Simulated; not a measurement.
## MoS2 (model structure) sheet: optical absorption

A sheet has no bulk dielectric constant, so the results for MoS2 (model structure) are given per area. The structure is a model built here, which may or may not match a known phase.

Calculated with an electronic-structure code; DFT, PBE, plane-wave PAW, default files, scalar-relativistic, independent-particle optical response without local fields.

### 1. Set-up

The cell holds 3 atoms: 1 Mo and 2 S. Cell: a = 3.093 Å, b = 3.093 Å, c = 29.962 Å, α = 90.0°, β = 90.0°, γ = 120.0°. All Se replaced by S in a single layer of MoSe2. Vacuum lies along c. The height across the vacuum is the one that the program set for its solve, not the one typed.

### 2. Relaxation

Spectra hang on bond lengths, so the cell is first brought to its minimum.

This step: DFT, PBE, plane-wave PAW, default files, scalar-relativistic, relaxation.

Contents of input.yaml:

```yaml
crystal:
  lattice:
    - [3.09347742, 0.0, 0.0]
    - [-1.5467387, 2.67903003, 0.0]
    - [0.0, 0.0, 19.30763106]
  atoms:
    - { symbol: Mo, position: [0.0, 0.0, 0.50004105] }
    - { symbol: S, position: [0.33333333, 0.66666667, 0.57978623] }
    - { symbol: S, position: [0.33333333, 0.66666667, 0.42021377] }
  periodic: [true, true, false]
kpoints:
  mp_grid: { grid: [10, 10, 1] }
scf:
  occupations: { method: fermi_dirac, width: 0.05 }
hamiltonian:
  xc: pbe
  pseudopotentials: { kind: paw }
output:
  forces: true
  stress: true
relax:
  f_tol: 0.02
  max_steps: 50
  cell: {}
```

Run with:

```console
$ dft run input.yaml --threads 4 --pin off --max-ram 8192MiB --backend cpu --events-out ev --progress --plain --runs-dir out
```

Numbers of over 12 decimals in the logs are rounded to 6 here.

The program printed:

```text
Warning: crystal.periodic: the lattice vector that does not repeat stood 0.000° off the slab's normal, 19.308 Å along it as the deck builds it. The run solves the slab on a vector along the normal, 29.962 Å long, with every atom where it was (on the deck's vector they left 16.23 Å outside them, and the widest stretch free of ions among them is 1.54 Å). A fractional position that the run reports is one of the run's ce [...]
crystal.periodic: the lattice vector that does not repeat stood 0.000° off the slab's normal, 19.308 Å along it as the deck builds it. The run solves the slab on a vector along the normal, 29.962 Å long, with every atom where it was (on the deck's vector they left 16.23 Å outside them, and the widest stretch free of ions among them is 1.54 Å). A fractional position that the run reports is one of the run's cell, which [...]
Engine: dft, x86_64-unknown-linux-gnu
Pseudopotentials: kind: paw
Pseudopotential: Mo, paw, valence charge 14, recommended cutoff 420 eV (normal), Mo.paw
Pseudopotential: S, paw, valence charge 6, recommended cutoff 420 eV (normal), S.paw
Functional definition: PBE
  parameter kappa = 0.804
  parameter beta = 0.066725
  exchange = pbe_x(kappa = kappa, mu = beta*pi^2/3)
  correlation = pbe_c(beta = beta)
Crystal: 3 atoms, lattice volume = 248.310 Å³
Basis set: ecut = 420 eV, 4829 PW (Γ), exchange–correlation on 48×48×432 points (8 copies of the dense FFT grid, shifted against one another)
Bands: 17, of which v1, the nominal top of the filled ones, is band 13 counted from 1 (12 counted from 0)
Symmetry: 6 space group operations
Space group: P3m1 (ITA 156), of the structure as read, at distance tolerance 6.3e-5 Å
k-points: 14 of 100 (time reversal used)
Non-local potential: Mo, projectors of the file, l = 0: 3, l = 1: 2, l = 2: 2, l = 3: 1
Non-local potential: S, projectors of the file, l = 0: 2, l = 1: 2, l = 2: 2
PAW form: soft (Blöchl's): semilocal exchange-correlation on the pseudo side does not see the compensation charge
PAW one-centre angular grid: Mo, 590 points (default); XC on 64 Gauss nodes
PAW one-centre angular grid: S, 110 points (default); XC on 64 Gauss nodes
Initial density: superposition of atomic densities (neutral atoms: chi_scale 0, normalization atom), corrected by the library's trained network
Initial wavefunctions: pseudopotential atomic-orbital guess
Functional: x = pbe(κ = 0.804, μ = 0.219515), c = pbe(β = 0.066725)
SCF iter   1: F=—  HF=-6762.672577 eV  |F-HF|=—  |Δ(HF+E_count)|=         —  Δρ=2.87e-3  dr2=1.40e-2  ethr=1.77e-3  ⟨swp⟩=15.3  Hψ=2451  notcnv=0
preconditioner: auto → none  [insulator: Δε(μ)=2.164 eV  Ē_g=8.462 eV  σ=0.050 eV  W_gap=1.00  n_scr=16 (ndim 8)  ℏωp=10.0 eV  f_vac=0.765  D(μ)=0.00/eV (n_scr^D=0)  ε∞_Penn≈2.4]
SCF iter   2: F=—  HF=-6762.683901 eV  |F-HF|=—  |Δ(HF+E_count)|=   1.13e-2  Δρ=2.77e-3  dr2=4.77e-2  ethr=5.40e-5  ⟨swp⟩=4.1  Hψ=818  notcnv=0
SCF iter   3: F=—  HF=-6762.678718 eV  |F-HF|=—  |Δ(HF+E_count)|=   5.18e-3  Δρ=1.29e-3  dr2=4.02e-3  ethr=5.40e-5  ⟨swp⟩=3.1  Hψ=532  notcnv=0
SCF iter   4: F=—  HF=-6762.680233 eV  |F-HF|=—  |Δ(HF+E_count)|=   1.52e-3  Δρ=2.99e-4  dr2=5.93e-4  ethr=1.55e-5  ⟨swp⟩=3.1  Hψ=428  notcnv=0
SCF iter   5: F=—  HF=-6762.680363 eV  |F-HF|=—  |Δ(HF+E_count)|=   1.29e-4  Δρ=1.94e-4  dr2=9.39e-4  ethr=2.28e-6  ⟨swp⟩=3.4  Hψ=473  notcnv=0
SCF iter   6: F=—  HF=-6762.680299 eV  |F-HF|=—  |Δ(HF+E_count)|=   6.35e-5  Δρ=8.03e-5  dr2=1.13e-4  ethr=2.28e-6  ⟨swp⟩=1.6  Hψ=288  notcnv=0
SCF iter   7: F=—  HF=-6762.680296 eV  |F-HF|=—  |Δ(HF+E_count)|=   2.89e-6  Δρ=1.64e-5  dr2=3.61e-7  ethr=4.36e-7  ⟨swp⟩=2.9  Hψ=364  notcnv=0
SCF iter   8: F=—  HF=-6762.680348 eV  |F-HF|=—  |Δ(HF+E_count)|=   5.18e-5  Δρ=7.70e-6  dr2=9.99e-8  ethr=3.85e-10  ⟨swp⟩=9.0  Hψ=1481  notcnv=0
SCF iter   9: F=-6762.680348 eV  HF=-6762.680348 eV  |F-HF|=1.75e-8  |Δ(HF+E_count)|=   7.23e-8  Δρ=2.56e-6  dr2=2.93e-8  ethr=3.84e-10  ⟨swp⟩=5.0  Hψ=1260  notcnv=0
SCF 1 converged in 9 iterations: F = -6762.680348 eV  dr2 = 2.93e-8
  greatest PAW one-centre occupation: 0.998 electrons in one spin orbital (limit 2), on the Mo atom at site 0 (counted from 0), in its partial waves of l = 0
relax step   1: F+E_penalty+E_count = -6762.68034813 eV  Δ(F+E_penalty+E_count) = +0.000e0 eV  max|allowed force component| = 1.110e0 eV/Å  Δτ_max = 0.0000 Å  P = +7.683 N/m  Ω = 248.310 Å³  fix = [c, alpha, beta]  reactions: c +0.000 N/m  (9 SCF iters, dr2 threshold 1.00e-7 eV, accepted)
Crystal: 3 atoms, lattice volume = 264.255 Å³
Basis set: ecut = 420 eV, 5261 PW (Γ), exchange–correlation on 48×48×432 points (8 copies of the dense FFT grid, shifted against one another)
Initial density: handed on by an earlier stage of this run
Initial wavefunctions: those handed on with the density
iter 1 solved again at ethr=2.10e-4 eV; its pass at ethr=3.10e-3 eV (dr2=5.46e-2 eV) is discarded
SCF iter   1: F=—  HF=-6762.824774 eV  |F-HF|=—  |Δ(HF+E_count)|=         —  Δρ=2.47e-3  dr2=5.67e-2  ethr=2.10e-4  ⟨swp⟩=2.6  Hψ=2330  notcnv=0
preconditioner: auto → none  [insulator: Δε(μ)=1.804 eV  Ē_g=8.030 eV  σ=0.050 eV  W_gap=1.00  n_scr=16 (ndim 8)  ℏωp=9.7 eV  f_vac=0.767  D(μ)=0.00/eV (n_scr^D=0)  ε∞_Penn≈2.5]
SCF iter   2: F=—  HF=-6762.847405 eV  |F-HF|=—  |Δ(HF+E_count)|=   2.26e-2  Δρ=5.10e-3  dr2=2.38e-1  ethr=2.10e-4  ⟨swp⟩=4.3  Hψ=605  notcnv=0  recentre
SCF iter   3: F=—  HF=-6762.815920 eV  |F-HF|=—  |Δ(HF+E_count)|=   3.15e-2  Δρ=1.14e-3  dr2=8.08e-3  ethr=2.10e-4  ⟨swp⟩=3.7  Hψ=602  notcnv=0
SCF iter   4: F=—  HF=-6762.815026 eV  |F-HF|=—  |Δ(HF+E_count)|=   8.94e-4  Δρ=4.39e-4  dr2=4.23e-4  ethr=3.11e-5  ⟨swp⟩=2.9  Hψ=437  notcnv=0
SCF iter   5: F=—  HF=-6762.815367 eV  |F-HF|=—  |Δ(HF+E_count)|=   3.41e-4  Δρ=3.60e-4  dr2=3.49e-3  ethr=1.63e-6  ⟨swp⟩=3.4  Hψ=506  notcnv=0
SCF iter   6: F=—  HF=-6762.815107 eV  |F-HF|=—  |Δ(HF+E_count)|=   2.60e-4  Δρ=1.24e-4  dr2=1.32e-4  ethr=1.63e-6  ⟨swp⟩=2.9  Hψ=418  notcnv=0
SCF iter   7: F=—  HF=-6762.815170 eV  |F-HF|=—  |Δ(HF+E_count)|=   6.29e-5  Δρ=4.42e-5  dr2=4.48e-6  ethr=5.06e-7  ⟨swp⟩=2.1  Hψ=339  notcnv=0
SCF iter   8: F=-6762.815170 eV  HF=-6762.815170 eV  |F-HF|=6.59e-8  |Δ(HF+E_count)|=   4.49e-8  Δρ=4.99e-6  dr2=9.87e-8  ethr=1.15e-9  ⟨swp⟩=6.1  Hψ=1554  notcnv=0
SCF 2 converged in 8 iterations: F = -6762.815170 eV  dr2 = 9.87e-8
relax step   2: F+E_penalty+E_count = -6762.81516995 eV  Δ(F+E_penalty+E_count) = -1.348e-1 eV  max|allowed force component| = 4.342e-2 eV/Å  Δτ_max = 0.0180 Å  P = -0.256 N/m  Ω = 264.255 Å³  energy of the carried Pulay correction = -4.011e-4 eV  fix = [c, alpha, beta]  reactions: c -0.000 N/m  (8 SCF iters, dr2 threshold 3.00e-7 eV, accepted)
Crystal: 3 atoms, lattice volume = 262.828 Å³
Basis set: ecut = 420 eV, 5177 PW (Γ), exchange–correlation on 48×48×432 points (8 copies of the dense FFT grid, shifted against one another)
iter 1 solved again at ethr=1.03e-6 eV; its pass at ethr=3.10e-3 eV (dr2=2.67e-4 eV) is discarded
SCF iter   1: F=—  HF=-6762.815511 eV  |F-HF|=—  |Δ(HF+E_count)|=         —  Δρ=2.93e-4  dr2=2.33e-4  ethr=1.03e-6  ⟨swp⟩=4.6  Hψ=2370  notcnv=0
preconditioner: auto → none  [insulator: Δε(μ)=1.819 eV  Ē_g=8.019 eV  σ=0.050 eV  W_gap=1.00  n_scr=16 (ndim 8)  ℏωp=9.7 eV  f_vac=0.766  D(μ)=0.00/eV (n_scr^D=0)  ε∞_Penn≈2.5]
SCF iter   2: F=—  HF=-6762.815459 eV  |F-HF|=—  |Δ(HF+E_count)|=   5.25e-5  Δρ=1.25e-4  dr2=2.84e-5  ethr=8.96e-7  ⟨swp⟩=2.7  Hψ=418  notcnv=0
SCF iter   3: F=—  HF=-6762.815559 eV  |F-HF|=—  |Δ(HF+E_count)|=   1.01e-4  Δρ=8.84e-5  dr2=5.45e-5  ethr=1.09e-7  ⟨swp⟩=3.6  Hψ=529  notcnv=0
SCF iter   4: F=—  HF=-6762.815564 eV  |F-HF|=—  |Δ(HF+E_count)|=   5.05e-6  Δρ=7.42e-5  dr2=1.12e-4  ethr=1.09e-7  ⟨swp⟩=2.5  Hψ=379  notcnv=0
SCF iter   5: F=—  HF=-6762.815556 eV  |F-HF|=—  |Δ(HF+E_count)|=   8.14e-6  Δρ=4.41e-5  dr2=2.16e-5  ethr=1.09e-7  ⟨swp⟩=2.6  Hψ=333  notcnv=0
SCF iter   6: F=—  HF=-6762.815554 eV  |F-HF|=—  |Δ(HF+E_count)|=   2.61e-6  Δρ=1.43e-5  dr2=1.61e-6  ethr=8.32e-8  ⟨swp⟩=1.7  Hψ=308  notcnv=0
SCF iter   7: F=—  HF=-6762.815554 eV  |F-HF|=—  |Δ(HF+E_count)|=   6.41e-8  Δρ=6.29e-6  dr2=3.77e-7  ethr=6.20e-9  ⟨swp⟩=3.3  Hψ=452  notcnv=0
SCF iter   8: F=—  HF=-6762.815554 eV  |F-HF|=—  |Δ(HF+E_count)|=   3.86e-8  Δρ=3.65e-6  dr2=1.20e-7  ethr=1.45e-9  ⟨swp⟩=1.7  Hψ=316  notcnv=0
SCF iter   9: F=-6762.815554 eV  HF=-6762.815554 eV  |F-HF|=1.24e-9  |Δ(HF+E_count)|=   1.52e-8  Δρ=4.74e-7  dr2=1.54e-9  ethr=4.53e-10  ⟨swp⟩=6.5  Hψ=1044  notcnv=0
SCF 3 converged in 9 iterations: F = -6762.815554 eV  dr2 = 1.54e-9
relax step   3: F+E_penalty+E_count = -6762.81555372 eV  Δ(F+E_penalty+E_count) = -3.838e-4 eV  max|allowed force component| = 4.349e-2 eV/Å  Δτ_max = 0.0075 Å  P = +0.021 N/m  Ω = 262.828 Å³  energy of the carried Pulay correction = -3.662e-4 eV  fix = [c, alpha, beta]  reactions: c +0.000 N/m  (9 SCF iters, dr2 threshold 1.18e-7 eV, accepted)
[...]
relax step   4: F+E_penalty+E_count = -6762.81568323 eV  Δ(F+E_penalty+E_count) = -1.295e-4 eV  max|allowed force component| = 1.681e-3 eV/Å  Δτ_max = 0.0030 Å  P = -0.009 N/m  Ω = 263.178 Å³  energy of the carried Pulay correction = -3.748e-4 eV  fix = [c, alpha, beta]  reactions: c -0.000 N/m  (7 SCF iters, dr2 threshold 1.18e-7 eV, accepted)
Initial wavefunctions: pseudopotential atomic-orbital guess (no wavefunctions were taken with the density)
iter 1 solved again at ethr=1.43e-7 eV; its pass at ethr=3.10e-3 eV (dr2=3.72e-5 eV) is discarded
SCF iter   1: F=—  HF=-6762.815742 eV  |F-HF|=—  |Δ(HF+E_count)|=         —  Δρ=5.11e-5  dr2=5.26e-7  ethr=1.43e-7  ⟨swp⟩=6.6  Hψ=3617  notcnv=0
preconditioner: auto → none  [insulator: Δε(μ)=1.794 eV  Ē_g=8.020 eV  σ=0.050 eV  W_gap=1.00  n_scr=16 (ndim 8)  ℏωp=9.7 eV  f_vac=0.766  D(μ)=0.00/eV (n_scr^D=0)  ε∞_Penn≈2.5]
SCF iter   2: F=—  HF=-6762.815945 eV  |F-HF|=—  |Δ(HF+E_count)|=   2.03e-4  Δρ=2.51e-5  dr2=1.85e-7  ethr=2.02e-9  ⟨swp⟩=3.4  Hψ=552  notcnv=0
SCF iter   3: F=—  HF=-6762.816032 eV  |F-HF|=—  |Δ(HF+E_count)|=   8.65e-5  Δρ=1.38e-5  dr2=1.17e-6  ethr=7.11e-10  ⟨swp⟩=3.2  Hψ=504  notcnv=0  recentre
SCF iter   4: F=—  HF=-6762.816050 eV  |F-HF|=—  |Δ(HF+E_count)|=   1.89e-5  Δρ=3.47e-6  dr2=1.38e-7  ethr=7.11e-10  ⟨swp⟩=3.6  Hψ=506  notcnv=0
SCF iter   5: F=—  HF=-6762.816051 eV  |F-HF|=—  |Δ(HF+E_count)|=   9.15e-7  Δρ=2.60e-6  dr2=1.87e-8  ethr=5.32e-10  ⟨swp⟩=2.2  Hψ=275  notcnv=0
SCF iter   6: F=—  HF=-6762.816054 eV  |F-HF|=—  |Δ(HF+E_count)|=   2.92e-6  Δρ=1.02e-6  dr2=1.46e-9  ethr=7.18e-11  ⟨swp⟩=2.9  Hψ=399  notcnv=0
SCF iter   7: F=—  HF=-6762.816055 eV  |F-HF|=—  |Δ(HF+E_count)|=   8.94e-7  Δρ=1.95e-7  dr2=1.02e-10  ethr=5.62e-12  ⟨swp⟩=3.1  Hψ=453  notcnv=0
SCF iter   8: F=-6762.816055 eV  HF=-6762.816055 eV  |F-HF|=5.95e-9  |Δ(HF+E_count)|=   6.30e-8  Δρ=5.20e-8  dr2=7.16e-12  ethr=1.00e-12  ⟨swp⟩=8.8  Hψ=1777  notcnv=0
SCF 5 converged in 8 iterations: F = -6762.816055 eV  dr2 = 7.16e-12
relax step   5: F+E_penalty+E_count = -6762.81605523 eV  Δ(F+E_penalty+E_count) = -3.720e-4 eV  max|allowed force component| = 1.814e-3 eV/Å  Δτ_max = 0.0000 Å  P = -0.007 N/m  Ω = 263.178 Å³  fix = [c, alpha, beta]  reactions: c -0.000 N/m  stress off target by 7.02e-3 N/m on what of the cell is left free  SCF on the basis re-selected at this cell (its energy is not comparable with the rows above)  (8 SCF iters)
basis re-selected at this cell: Δ(F+E_penalty+E_count) = -3.720e-4 eV, ΔP = +0.002 N/m vs the last step (what re-selecting the basis moved, of the pressure what is left beyond the Pulay correction that the steps carried, after the strain that the cell walked since its last selection, with what the two solves' SCF thresholds leave and, on support functions, any second-order correction that the steps lacked; it is no m [...]
SCF converged after 8 iterations
Free energy (F): -6762.816055 eV
Harris-Foulkes:  -6762.816055 eV  (|F-HF|=5.95e-9)
Internal energy: -6762.816055 eV  (E = F + TS)
E sigma→0 (E₀):  -6762.816055 eV
Fermi energy:    -5.065416 eV
--- Per-component energies (eV) ---
  E_band       = -576.056851
  E_kinetic    = 654.888872
  E_local      = -44007.496331  (includes V_loc(G=0)·N_el)
  E_nonlocal   = 199.061122
  E_hartree    = 21567.548845
  E_xc         = -378.032577
  E_vxc        = -404.340767  (∫ρ·V_xc dr)
  E_paw        = -4401.470295  (= ΣΔE_a)
  E_vpaw       = -153.267468  (= ΣTr[D̂ρ^β])
  E_aug_tail   = 0.000043  (compensation charges beyond the density's cutoff)
  E_ewald      = 19602.684266
  E_smearing   = -0.000000  (= −TS)
  E_closure    = -0.000000  (closes the sum)
  Σ components = -6762.816055   (vs F -6762.816055, Δ=0.00e0)
--- Forces (eV/Å), atoms counted from 1 ---
  atom   1  Mo     0.00000000     0.00000000    -0.00002193
  atom   2  S      0.00000000     0.00000000    -0.00179217
  atom   3  S     -0.00000000     0.00000000     0.00181337
  max |Σ_I F_I| component: 7.26e-7 eV/Å
--- 2D stress c σ (N/m, compression-positive) ---
       -0.007022       0.000000      -0.000000
       -0.000000      -0.007022      -0.000000
       -0.000000      -0.000000      -0.000000
  P = ½ c Tr σ = -0.0070 N/m
--- Relaxed structure (4 steps of the walk, 4 accepted, 1 SCFs on fresh bases) ---
  F+E_penalty+E_count = -6762.81605523 eV   max|allowed force component| = 1.814e-3 eV/Å   (the final SCF, on the basis selected at the relaxed cell)
  cell:  # Å, volume = 263.1781 Å³
    - [3.184745, -5.943839638608132e-9, 0]
    - [-1.592372, 2.758070, 0]
    - [0, 0, 29.961932]
  atoms:
    - { symbol: Mo, position: [-4.9340576389599136e-17, -2.4667976890295017e-17, 0.322212] }
    - { symbol: S, position: [0.333333, 0.666667, 0.374369] }
    - { symbol: S, position: [0.333333, 0.666667, 0.270054] }
```

It took 6.7 s on 4 threads of Intel Xeon Platinum 8375C at 2.90GHz (Ice Lake), shared host; peak memory 0.57 GiB.

With the open boundary the program solves in a cell lengthened to 30.0 Å along the normal; volumes below are of that cell.

The steps of the relaxation:

| step | energy less that of the first step (eV) | largest force component (eV/Å) | volume (Å³) |
| --- | --- | --- | --- |
| 1 | 0.0000 | 1.1100 | 248.31 |
| 2 | -0.1348 | 0.0434 | 264.26 |
| 3 | -0.1352 | 0.0435 | 262.83 |
| 4 | -0.1353 | 0.0017 | 263.18 |
| 5* | -0.1357 | 0.0018 | 263.18 |

Relaxation steps marked * repeat the geometry before them on a plane-wave basis chosen anew for their cell, so energy and pressure can jump there.

Forces are held to the 6 operations that the run works with; a distortion that breaks them can't arise in this run.

| cell as run | before | after | change |
| --- | --- | --- | --- |
| a (Å) | 3.093 | 3.185 | +3.0 % |
| b (Å) | 3.093 | 3.185 | +3.0 % |

The atoms that moved most (Å, along periodic axes as changes of fractional coordinates times the final cell, across vacuum about the mean position):

| atom | dx | dy | dz | length |
| --- | --- | --- | --- | --- |
| S2 | 0.000 | 0.000 | 0.023 | 0.023 |
| S3 | 0.000 | 0.000 | -0.022 | 0.022 |

The relaxed structure:

```cif
data_structure
_symmetry_space_group_name_H-M 'P 1'
_symmetry_Int_Tables_number 1
_cell_length_a 3.1847
_cell_length_b 3.1847
_cell_length_c 29.9619
_cell_angle_alpha 90.000
_cell_angle_beta 90.000
_cell_angle_gamma 120.000
_cell_volume 263.18
loop_
_atom_site_label
_atom_site_type_symbol
_atom_site_fract_x
_atom_site_fract_y
_atom_site_fract_z
_atom_site_occupancy
Mo1 Mo 0.00000 0.00000 0.32221 1
S2 S 0.33333 0.66667 0.37437 1
S3 S 0.33333 0.66667 0.27005 1
```

The relaxation ends with a largest force component of 0.0018 eV/Å.

### 3. Ground state and bands

First the ground state: is it a metal or has it a gap?

This step: DFT, PBE, plane-wave PAW, default files, scalar-relativistic, ground state.

The cell differs from the one that the last finished run ended in (c 29.962 → 18.130 Å).

Contents of input.yaml:

```yaml
crystal:
  lattice:
    - [3.1847449197, -5.9e-09, 0.0]
    - [-1.5923724547, 2.758070008, 0.0]
    - [0.0, 0.0, 18.13]
  atoms:
    - { symbol: Mo, position: [0.0, 0.0, 0.5000000411] }
    - { symbol: S, position: [0.3333333333, 0.6666666667, 0.5861968838] }
    - { symbol: S, position: [0.3333333333, 0.6666666667, 0.4138031162] }
kpoints:
  mp_grid: { grid: [10, 10, 1] }
  band_path:
    path:
      - [0.0, 0.0, 0.0]
      - [0.5, 0.0, 0.0]
      - [0.33333333, 0.33333333, 0.0]
      - [0.0, 0.0, 0.0]
    npoints: 20
scf:
  occupations: { method: fermi_dirac, width: 0.05 }
  n_extra_bands: 7
hamiltonian:
  xc: pbe
  pseudopotentials: { kind: paw }
output:
  forces: true
  stress: true
  populations: true
  write_bands: true
```

The program printed:

```text
[...]
Crystal: 3 atoms, lattice volume = 159.249 Å³
Basis set: ecut = 420 eV, 3121 PW (Γ), exchange–correlation on 48×48×250 points (8 copies of the dense FFT grid, shifted against one another)
Bands: 20, of which v1, the nominal top of the filled ones, is band 13 counted from 1 (12 counted from 0)
Symmetry: 12 space group operations
[...]
k-points: 14 of 100 (time reversal used)
[...]
SCF iter   1: F=—  HF=-6762.806462 eV  |F-HF|=—  |Δ(HF+E_count)|=         —  Δρ=3.17e-3  dr2=4.73e-3  ethr=1.77e-3  ⟨swp⟩=9.7  Hψ=1941  notcnv=0
[...]
SCF iter   9: F=-6762.816059 eV  HF=-6762.816059 eV  |F-HF|=1.91e-11  |Δ(HF+E_count)|=   1.00e-8  Δρ=2.44e-7  dr2=1.29e-10  ethr=8.08e-11  ⟨swp⟩=5.4  Hψ=1189  notcnv=0
SCF 1 converged in 9 iterations: F = -6762.816059 eV  dr2 = 1.29e-10
[...]
NSCF: frozen V_eff on 61 k-points
SCF converged after 9 iterations
an eigenvalue changed by more than its tolerance at an iteration that met the thresholds in force, so the SCF went on 1 time: the last check found none over its tolerance
Free energy (F): -6762.816059 eV
[...]
Internal energy: -6762.816059 eV  (E = F + TS)
E sigma→0 (E₀):  -6762.816059 eV
Fermi energy:    0.377935 eV
[...]
--- Forces (eV/Å), atoms counted from 1 ---
  atom   1  Mo    -0.00000000    -0.00000000    -0.00000000
  atom   2  S     -0.00000000    -0.00000000    -0.00180771
  atom   3  S      0.00000000    -0.00000000     0.00180771
  max |Σ_I F_I| component: 1.16e-16 eV/Å
--- Stress (GPa, compression-positive) ---
       -0.003887       0.000000      -0.000000
        0.000000      -0.003887       0.000000
       -0.000000       0.000000      -0.005711
  P = ⅓ Tr σ = -0.0045 GPa (-0.045 kbar)
--- Band table (eV; the first three rows and the last of 14) ---
  k-point 0: bands = [... 9 lower, -2.2625, -2.0015, -2.0015, -0.4973, 2.2563, 2.2563, 2.5038, 2.5038, ... 3 higher]
  k-point 1: bands = [... 9 lower, -2.8811, -2.2287, -1.6141, -0.5772, 2.0884, 2.1344, 2.3425, 2.5057, ... 3 higher]
  k-point 2: bands = [... 9 lower, -2.7207, -2.5431, -1.6435, -0.9448, 1.7033, 2.0051, 2.1586, 3.0226, ... 3 higher]
  k-point 13: bands = [... 9 lower, -3.9542, -3.4554, -2.5220, -0.6328, 1.2966, 2.5946, 2.8865, 4.2793, ... 3 higher]
--- Löwdin populations: 3 sites ---
  site symbol       q [e]
     0     Mo     13.6629
     1      S      6.0673
     2      S      6.0673
  spilling = 0.007791 (of n_electrons = 26.000000)
```

Elapsed: 2.3 s, on 4 threads; peak memory 0.49 GiB.

In the SCF lines HF is the Harris–Foulkes energy and dr2 the Hartree energy of the density residual, in eV; the loop may stop once dr2 is under the threshold and the program's other checks hold. Hψ counts applications of the Hamiltonian.

Numbers from this step:

```
free energy                  : -6762.8161 eV
Fermi energy                 : 0.3779 eV
gap by band count            : 1.794 eV
electrons                    : 26
symmetry operations          : 12
gap on the path              : 1.656 eV
least direct gap on the path : 1.675 eV
```

There is a gap, 1.66 eV on the path, so no carriers' term is needed.

Electronic bands along the path, in eV, zero at the Fermi level; v1 is the highest filled band, c1 the lowest empty one:

| point | v4 | v3 | v2 | v1 | c1 | c2 | c3 | c4 |
| --- | --- | --- | --- | --- | --- | --- | --- | --- |
| Γ | -2.64 | -2.38 | -2.38 | -0.88 | 1.88 | 1.88 | 2.13 | 2.13 |
| halfway | -3.35 | -2.66 | -2.19 | -1.59 | 1.29 | 1.48 | 2.02 | 2.89 |
| M | -4.03 | -2.74 | -1.85 | -1.50 | 1.36 | 1.87 | 2.98 | 3.42 |
| halfway | -4.00 | -3.22 | -2.75 | -1.20 | 1.24 | 2.15 | 2.62 | 3.50 |
| K | -4.42 | -3.74 | -3.02 | -0.89 | 0.78 | 2.19 | 2.65 | 3.97 |
| halfway | -4.04 | -2.84 | -1.91 | -1.66 | 1.06 | 1.59 | 1.79 | 3.28 |
| Γ | -2.64 | -2.38 | -2.38 | -0.88 | 1.88 | 1.88 | 2.13 | 2.13 |

(Continued in part 2 of 2.)

[Logs are printed without paths, hosts, clocks, repeated set-up lines and the standing remarks that a program may print on its own settings, such as how far it seeks lower states.]

[Hosts, paths, dates, database ids (printed as entryN), source tags and the programs' standing remarks are cut or masked in the printed files.]
